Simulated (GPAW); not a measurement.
# BN: plasmons and their dispersion

Wanted: the plasmon energy of BN and how it moves with q. The cell comes from an older database entry, whose edges can differ from later determinations, mostly by under a per cent.

Calculated with GPAW 26.7.0; DFT, PBE, plane-wave PAW (GPAW data sets), scalar-relativistic, RPA, finite momentum transfer.

The database entry behind the starting cell differs from later determinations by our own check (about 0.3 % short, minor phase), so it need not match the best structure at ambient conditions.

**1. Set-up**

The structure is hexagonal, space group P6_3/mmc (No. 194). Conventional cell: a = 2.498 Å, b = 2.498 Å, c = 6.636 Å, α = 90.00°, β = 90.00°, γ = 120.00°. Nearest to N lie 3 B at 1.44 Å. B has 3 N at 1.44 Å nearest. Farther neighbours and most contacts between anions are not listed.

Structure file:

```cif
data_structure
_symmetry_space_group_name_H-M 'P 1'
_symmetry_Int_Tables_number 1
_cell_length_a 2.4982
_cell_length_b 2.4982
_cell_length_c 6.6357
_cell_angle_alpha 90.000
_cell_angle_beta 90.000
_cell_angle_gamma 120.000
_cell_volume 35.87
loop_
_atom_site_label
_atom_site_type_symbol
_atom_site_fract_x
_atom_site_fract_y
_atom_site_fract_z
_atom_site_occupancy
N1 N 0.66667 0.33333 0.25000 1
N2 N 0.33333 0.66667 0.75000 1
B3 B 0.66667 0.33333 0.75000 1
B4 B 0.33333 0.66667 0.25000 1
```

**2. Ground state**

First the ground state: is it a metal or has it a gap?

This step: DFT, PBE, plane-wave PAW (GPAW data sets), scalar-relativistic, ground state (GPAW 26.7.0).

File gs.py:

```python
from ase import Atoms
from ase.dft.bandgap import bandgap
from gpaw import GPAW, PW, FermiDirac

atoms = Atoms(['N', 'N', 'B', 'B'],
              cell=[[2.498240000000, 0.000000000000, 0.000000000000],
                    [-1.249120000000, 2.163539304800, 0.000000000000],
                    [0.000000000000, 0.000000000000, 6.635700000000]],
              scaled_positions=[[0.666666666700, 0.333333333300, 0.250000000000],
                                [0.333333333300, 0.666666666700, 0.750000000000],
                                [0.666666666700, 0.333333333300, 0.750000000000],
                                [0.333333333300, 0.666666666700, 0.250000000000]],
              pbc=[True, True, True])
atoms.calc = GPAW(mode=PW(500), xc='PBE', kpts={'size': (12, 12, 4), 'gamma': True},
                  occupations=FermiDirac(0.05), maxiter=150, txt='gs.txt')
print('energy (eV)', atoms.get_potential_energy())
print('Fermi level (eV)', atoms.calc.get_fermi_level())
print('valence electrons', atoms.calc.get_number_of_electrons())
print('gap (eV)', bandgap(atoms.calc, output=None)[0])
print('direct gap (eV)', bandgap(atoms.calc, direct=True, output=None)[0])
atoms.calc.write('gs.gpw')
```

Launch:

```bash
> OMP_NUM_THREADS=1 python gs.py
```

Numbers of over 12 decimals in the logs are rounded to 6 here.

What it wrote:

```text
__  _  _
 | _ |_)|_||  |
 |__||  | ||/\| - 26.7.0

Versions:
  Python: 3.12.14
  ASE:    3.29.0
  Numpy:  2.5.5
  Scipy:  1.18.1
  Libxc:  7.0.0

Input parameters:
  mode=PW(ecut=500.0),
  kpts=MonkhorstPack(size=(12, 12, 4), gamma=True),
  maxiter=150,
  occupations=Occupations(name='fermi-dirac', width=0.05, fixmagmom=False),
  xc=XC(name='PBE')

Diagonalizing LCAO Hamiltonian
Converting LCAO to pw mode

        N B

[...]
|         12 |        16.364 |     0.000 |
|         13 |        17.296 |     0.000 |

Gap: 4.258 eV
Transition (v -> c):
  (s=0, k=35, n=7, [0.33, 0.33, 0.50]) -> (s=0, k=66, n=8, [0.50, 0.50, 0.00])
Direct/indirect transitions are different
Direct gap: 4.631 eV
Transition at: (s=0, k=35, n=7, [0.33, 0.33, 0.50])

--- standard output ---
energy (eV) -33.990648
Fermi level (eV) 5.126945
valence electrons 16.0
gap (eV) 4.257603
direct gap (eV) 4.630890
[key lines of the parts left out:]
Converged in 9 steps
Free energy:     -33.990648
dipole moment: (0.000000, 0.000000, 0.000001)  # |e|*Ang
```

The job ended after 16 s (1 thread of Arm Neoverse V1, shared host; peak memory 0.15 GiB).

This step gave:

| Item | Value |
| --- | --- |
| energy | -33.99 eV |
| Fermi energy | 5.127 eV |
| gap on the k-mesh | 4.258 eV |
| direct gap on the mesh | 4.631 eV |
| electrons | 16 |

There is a gap, 4.26 eV on this mesh (points off the mesh can give less).

**3. Bands for the response**

At the fixed density, many empty bands are solved on the mesh of the response, since the spectrum sums over them.

This step: DFT, PBE, plane-wave PAW (GPAW data sets), scalar-relativistic, bands at fixed density (GPAW 26.7.0).

File nscf.py:

```python
from ase.dft.bandgap import bandgap
from gpaw import GPAW, FermiDirac

calc = GPAW('gs.gpw').fixed_density(kpts={'size': (18, 18, 6), 'gamma': True}, nbands=46, convergence={'bands': 40},
                                    occupations=FermiDirac(0.001), txt='nscf.txt')
print('gap (eV)', bandgap(calc, output=None)[0])
print('direct gap (eV)', bandgap(calc, direct=True, output=None)[0])
print('top band over the Fermi level (eV)', min(calc.get_eigenvalues(kpt=k)[39] for k in range(len(calc.get_ibz_k_points()))) - calc.get_fermi_level())
calc.write('full.gpw', mode='all')
```

Launch:

```bash
> OMP_NUM_THREADS=1 python nscf.py
```

What it wrote:

```text
Diagonalizing LCAO Hamiltonian
Converting LCAO to pw mode
convergence criteria:
- Maximum integral of absolute [eigenst]ate change: 4e-08 eV^2 / valence electron
maximum number of iterations: 150

SCF iterations
|iter     |      energy | eigst |  dens |
|iter:   1||             | +3.69 |       |
|iter:   2||             | +2.45 |       |
|iter:   3||             | +1.44 |       |
[...]
|iter:  12||             | -6.55 |       |
|iter:  13||             | -7.22 |       |
|iter:  14||             | -7.71c|       |
SCF steps: 14
  __  _  _
 | _ |_)|_||  |
 |__||  | ||/\| - 26.7.0

Versions:
  Python: 3.12.14
  ASE:    3.29.0
  Numpy:  2.5.5
  Scipy:  1.18.1
  Libxc:  7.0.0

Input parameters:
  mode=PW(ecut=500.0),
  convergence={'bands': 40},
  gpts=array([14, 14, 35]),
  kpts=MonkhorstPack(size=(18, 18, 6), gamma=True),
  maxiter=150,
  nbands=46,
  occupations=Occupations(name='fermi-dirac', width=0.001, fixmagmom=False),
  parallel={},
  xc=XC(name='PBE')

--- standard output ---
gap (eV) 4.220983
direct gap (eV) 4.630890
top band over the Fermi level (eV) 41.394101
```

The job ended after 3.2 min (1 thread; peak memory 0.32 GiB).

Read-outs, printed or worked out from the files:

* gap on the k-mesh: 4.221 eV

**4. Loss at finite momentum**

At finite momentum transfer the loss function −Im 1/ε shows plasmons and single-particle transitions.

This step: DFT, PBE, plane-wave PAW (GPAW data sets), scalar-relativistic, RPA, finite momentum transfer (GPAW 26.7.0).

File eels.py:

```python
import numpy as np
from gpaw.response.df import DielectricFunction

df = DielectricFunction('full.gpw', frequencies={'type': 'nonlinear', 'domega0': 0.03, 'omega2': 8},
                        ecut=60,
                        eta=0.2,
                        nbands=40,
                        txt='df.txt')
for i, q_c in enumerate([[0.0555555556, 0.0000000000, 0.0000000000], [0.1111111111, 0.0000000000, 0.0000000000], [0.1666666667, 0.0000000000, 0.0000000000], [0.2222222222, 0.0000000000, 0.0000000000], [0.3333333333, 0.0000000000, 0.0000000000], [0.3888888889, 0.0000000000, 0.0000000000]]):
    df.get_eels_spectrum(xc='RPA', q_c=np.array(q_c), filename=f'eels_{i}.csv')
```

Launch:

```bash
> OMP_NUM_THREADS=1 python eels.py
```

What it wrote:

```text
Using integrator: PointIntegrator
NonLinearFrequencyDescriptor(from 0.000 to 68.379 eV, 503 points)
Nonperiodic BCs:  [False False False]
Using integrator: PointIntegrator
NonLinearFrequencyDescriptor(from 0.000 to 68.379 eV, 503 points)
Nonperiodic BCs:  [False False False]

Calculating chi0 body with:
    Ground state adapter containing:
    Number of spins: 1
    Number of kpoints: 1944
    Number of irreducible kpoints: 202
    Number of completely occupied states: 8
    Number of partially occupied states: 8

    Linear response parametrization:
    q_c: [0.0555555556, 0.0, 0.0]
    Number of frequency points: 503
    Planewave cutoff: 60.0
    Number of bands: 40
    Number of planewaves: 41
    Broadening (eta): 0.2

Integrating chi0 body.

Symmetries of q_c:
    Direct symmetries (Uq -> q): 2
    Indirect symmetries (TUq -> q): 0
In total 2 allowed symmetries.

1026 groups of equivalent kpoints. 47.222222% reduction.

Integral kind: spectral function
```

The job ended after 3.9 min (1 thread; peak memory 0.26 GiB).

Numbers from this step:

```
centre of weight of the strongest loss peak in the window : 27.01 eV
```

The loss function −Im 1/ε(q,E) has structure finer than the step of the table below, so its rows give means over 1 eV, whole bins alone (the curve runs from 0 to 36 eV). Peaks (eV: height): q = 0.16 Å⁻¹ 7.8: 0.519, 27.1: 2.63; q = 0.32 Å⁻¹ 8.5: 0.558, 27.6: 2.39; q = 0.48 Å⁻¹ 8.8: 0.581, 28.5: 2.17; q = 0.65 Å⁻¹ 9.2: 0.616, 28.2: 2.01; q = 0.97 Å⁻¹ 10.2: 0.524, 27.8: 1.56.

The momentum lies along (0.87, 0.50, 0.00). Table of loss function −Im 1/ε(q,E) by energy loss; means over each step:

| energy loss (eV) | q = 0.16 Å⁻¹ | q = 0.32 Å⁻¹ | q = 0.48 Å⁻¹ | q = 0.65 Å⁻¹ | q = 0.97 Å⁻¹ | q = 1.13 Å⁻¹ |
| --- | --- | --- | --- | --- | --- | --- |
| 1 | 0.00133 | 0.00125 | 0.00115 | 0.00105 | 8.7e-4 | 7.9e-4 |
| 2 | 0.00292 | 0.00273 | 0.00250 | 0.00228 | 0.00188 | 0.00170 |
| 3 | 0.00531 | 0.00489 | 0.00442 | 0.00399 | 0.00325 | 0.00293 |
| 4 | 0.0111 | 0.00966 | 0.00831 | 0.00726 | 0.00571 | 0.00509 |
| 5 | 0.0482 | 0.0421 | 0.0340 | 0.0259 | 0.0158 | 0.0130 |
| 6 | 0.114 | 0.0961 | 0.0935 | 0.0881 | 0.0681 | 0.0586 |
| 7 | 0.294 | 0.238 | 0.163 | 0.153 | 0.154 | 0.146 |
| 8 | 0.502 | 0.486 | 0.394 | 0.235 | 0.185 | 0.185 |
| 9 | 0.346 | 0.410 | 0.513 | 0.526 | 0.209 | 0.180 |
| 10 | 0.151 | 0.179 | 0.237 | 0.350 | 0.425 | 0.267 |
| 11 | 0.0866 | 0.0920 | 0.108 | 0.148 | 0.299 | 0.361 |
| 12 | 0.0622 | 0.0696 | 0.0727 | 0.0821 | 0.168 | 0.188 |
| 13 | 0.0693 | 0.0749 | 0.0841 | 0.0902 | 0.0994 | 0.142 |
| 14 | 0.118 | 0.112 | 0.113 | 0.112 | 0.118 | 0.118 |
| 15 | 0.196 | 0.178 | 0.152 | 0.143 | 0.134 | 0.135 |
| 16 | 0.279 | 0.258 | 0.228 | 0.195 | 0.163 | 0.151 |
| 17 | 0.330 | 0.319 | 0.302 | 0.265 | 0.194 | 0.174 |
| 18 | 0.408 | 0.384 | 0.349 | 0.314 | 0.232 | 0.205 |
| 19 | 0.489 | 0.458 | 0.399 | 0.341 | 0.285 | 0.259 |
| 20 | 0.588 | 0.530 | 0.472 | 0.417 | 0.302 | 0.286 |
| 21 | 0.718 | 0.685 | 0.601 | 0.501 | 0.355 | 0.312 |
| 22 | 0.877 | 0.813 | 0.773 | 0.696 | 0.471 | 0.383 |
| 23 | 1.16 | 1.13 | 1.01 | 0.880 | 0.592 | 0.442 |
| 24 | 1.50 | 1.40 | 1.29 | 1.12 | 0.696 | 0.537 |
| 25 | 1.84 | 1.71 | 1.50 | 1.27 | 0.875 | 0.680 |
| 26 | 2.12 | 2.00 | 1.83 | 1.63 | 1.13 | 0.924 |
| 27 | 2.51 | 2.27 | 2.03 | 1.81 | 1.44 | 1.28 |
| 28 | 2.40 | 2.33 | 2.14 | 1.95 | 1.51 | 1.26 |
| 29 | 1.97 | 1.96 | 1.90 | 1.73 | 1.28 | 1.08 |
| 30 | 1.27 | 1.32 | 1.35 | 1.32 | 1.16 | 1.07 |
| 31 | 0.911 | 0.995 | 1.06 | 1.09 | 1.03 | 0.972 |
| 32 | 0.633 | 0.725 | 0.867 | 1.00 | 1.10 | 0.974 |
| 33 | 0.555 | 0.644 | 0.789 | 0.938 | 1.14 | 1.08 |
| 34 | 0.624 | 0.687 | 0.768 | 0.899 | 1.14 | 1.14 |
| 35 | 0.774 | 0.797 | 0.873 | 0.940 | 1.10 | 1.14 |

**5. Loss with ALDA**

The adiabatic LDA kernel adds short-range exchange and correlation to the response; in crystals it binds no excitons.

This step: DFT, PBE, plane-wave PAW (GPAW data sets), scalar-relativistic, linear-response TDDFT with the ALDA kernel, finite momentum transfer (GPAW 26.7.0).

eels.py: that of step 4 with these lines changed.

```diff
@@ -9,2 +9,2 @@
 for i, q_c in enumerate([[0.0555555556, 0.0000000000, 0.0000000000], [0.1111111111, 0.0000000000, 0.0000000000], [0.1666666667, 0.0000000000, 0.0000000000], [0.2222222222, 0.0000000000, 0.0000000000], [0.3333333333, 0.0000000000, 0.0000000000], [0.3888888889, 0.0000000000, 0.0000000000]]):
-    df.get_eels_spectrum(xc='RPA', q_c=np.array(q_c), filename=f'eels_{i}.csv')
+    df.get_eels_spectrum(xc='ALDA', q_c=np.array(q_c), filename=f'eels_{i}.csv')
```

Launch:

```bash
> OMP_NUM_THREADS=1 python eels.py
```

What it wrote:

```text
Using integrator: PointIntegrator
NonLinearFrequencyDescriptor(from 0.000 to 68.379 eV, 503 points)
Nonperiodic BCs:  [False False False]
Using integrator: PointIntegrator
NonLinearFrequencyDescriptor(from 0.000 to 68.379 eV, 503 points)
Nonperiodic BCs:  [False False False]

Calculating chi0 body with:
    Ground state adapter containing:
    Number of spins: 1
    Number of kpoints: 1944
    Number of irreducible kpoints: 202
    Number of completely occupied states: 8
    Number of partially occupied states: 8

    Linear response parametrization:
    q_c: [0.0555555556, 0.0, 0.0]
    Number of frequency points: 503
    Planewave cutoff: 60.0
    Number of bands: 40
    Number of planewaves: 41
    Broadening (eta): 0.2

Integrating chi0 body.

Symmetries of q_c:
    Direct symmetries (Uq -> q): 2
    Indirect symmetries (TUq -> q): 0
In total 2 allowed symmetries.

1026 groups of equivalent kpoints. 47.222222% reduction.

Integral kind: spectral function
```

The job ended after 4.1 min (1 thread; peak memory 0.36 GiB).

Read-outs, printed or worked out from the files:

```
centre of weight of the strongest loss peak in the window : 26.96 eV
```

The loss function −Im 1/ε(q,E) has structure finer than the step of the table below, so its rows give means over 2 eV, whole bins alone (the curve runs from 0 to 36 eV). Peaks (eV: height): q = 0.16 Å⁻¹ 7.8: 0.530, 27.1: 2.65; q = 0.32 Å⁻¹ 8.2: 0.575, 27.6: 2.40; q = 0.48 Å⁻¹ 8.7: 0.603, 27.6: 2.16; q = 0.65 Å⁻¹ 9.1: 0.654, 28.2: 2.01; q = 0.97 Å⁻¹ 10.2: 0.575, 27.3: 1.66.

The momentum lies along (0.87, 0.50, 0.00). Table of loss function −Im 1/ε(q,E) by energy loss; means over each step:

| energy loss (eV) | q = 0.16 Å⁻¹ | q = 0.32 Å⁻¹ | q = 0.48 Å⁻¹ | q = 0.65 Å⁻¹ | q = 0.97 Å⁻¹ | q = 1.13 Å⁻¹ |
| --- | --- | --- | --- | --- | --- | --- |
| 2 | 0.00304 | 0.00288 | 0.00268 | 0.00249 | 0.00217 | 0.00201 |
| 4 | 0.0159 | 0.0132 | 0.0107 | 0.00915 | 0.00744 | 0.00677 |
| 6 | 0.133 | 0.111 | 0.0996 | 0.0991 | 0.0893 | 0.0800 |
| 8 | 0.452 | 0.454 | 0.412 | 0.311 | 0.213 | 0.215 |
| 10 | 0.163 | 0.194 | 0.257 | 0.359 | 0.396 | 0.331 |
| 12 | 0.0642 | 0.0708 | 0.0805 | 0.0922 | 0.164 | 0.204 |
| 14 | 0.124 | 0.119 | 0.118 | 0.123 | 0.129 | 0.136 |
| 16 | 0.266 | 0.257 | 0.237 | 0.209 | 0.179 | 0.171 |
| 18 | 0.402 | 0.385 | 0.353 | 0.322 | 0.260 | 0.237 |
| 20 | 0.590 | 0.556 | 0.498 | 0.433 | 0.340 | 0.326 |
| 22 | 0.898 | 0.858 | 0.809 | 0.730 | 0.529 | 0.434 |
| 24 | 1.52 | 1.45 | 1.32 | 1.16 | 0.796 | 0.638 |
| 26 | 2.23 | 2.07 | 1.85 | 1.66 | 1.27 | 1.10 |
| 28 | 2.40 | 2.28 | 2.11 | 1.91 | 1.52 | 1.28 |
| 30 | 1.33 | 1.38 | 1.40 | 1.37 | 1.20 | 1.11 |
| 32 | 0.685 | 0.775 | 0.913 | 1.03 | 1.16 | 1.07 |
| 34 | 0.665 | 0.720 | 0.812 | 0.926 | 1.16 | 1.18 |

The centre of weight of the strongest loss peak stays at 27.0 eV, at about the same cost with the bands' step included (this step alone took 4.1 min, against 3.9 min).

**6. What came out**

```
centre of weight of the strongest loss peak in the window (loss at finite momentum, q = 0.16 per Å) : 27.0 eV
centre of weight of the strongest loss peak in the window (loss with ALDA, q = 0.16 per Å)          : 27.0 eV
```

In words: The centre of weight of the loss peak changes by under 1 % in “loss with ALDA”. At q = 0.16 Å⁻¹ the loss function has distinct maxima near 7.8 eV, 25.6 eV and 27.1 eV. Loss at finite momentum: the centre of weight of the main loss peak, taken over the points above half height, moves from 27.0 eV at q = 0.16 Å⁻¹ to 27.6 eV at 0.65 Å⁻¹. Loss with ALDA: the centre of weight of the main loss peak, taken over the points above half height, moves from 27.0 eV at q = 0.16 Å⁻¹ to 27.5 eV at 0.65 Å⁻¹. Heights and fine structure depend on the k-mesh and the broadening typed. The window ends at 36 eV, and stronger loss can lie above it. Excitons are missing, and the PBE gap sets the onset of loss too low as a rule.

[Machine, clock and banner lines and Python warnings are left out of the logs.]

[Logs are printed without paths, hosts, clocks, repeated set-up lines and the standing remarks that a program may print on its own settings, such as how far it seeks lower states.]

[Hosts, paths, dates, database ids (printed as entryN), source tags and the programs' standing remarks are cut or masked in the printed files.]
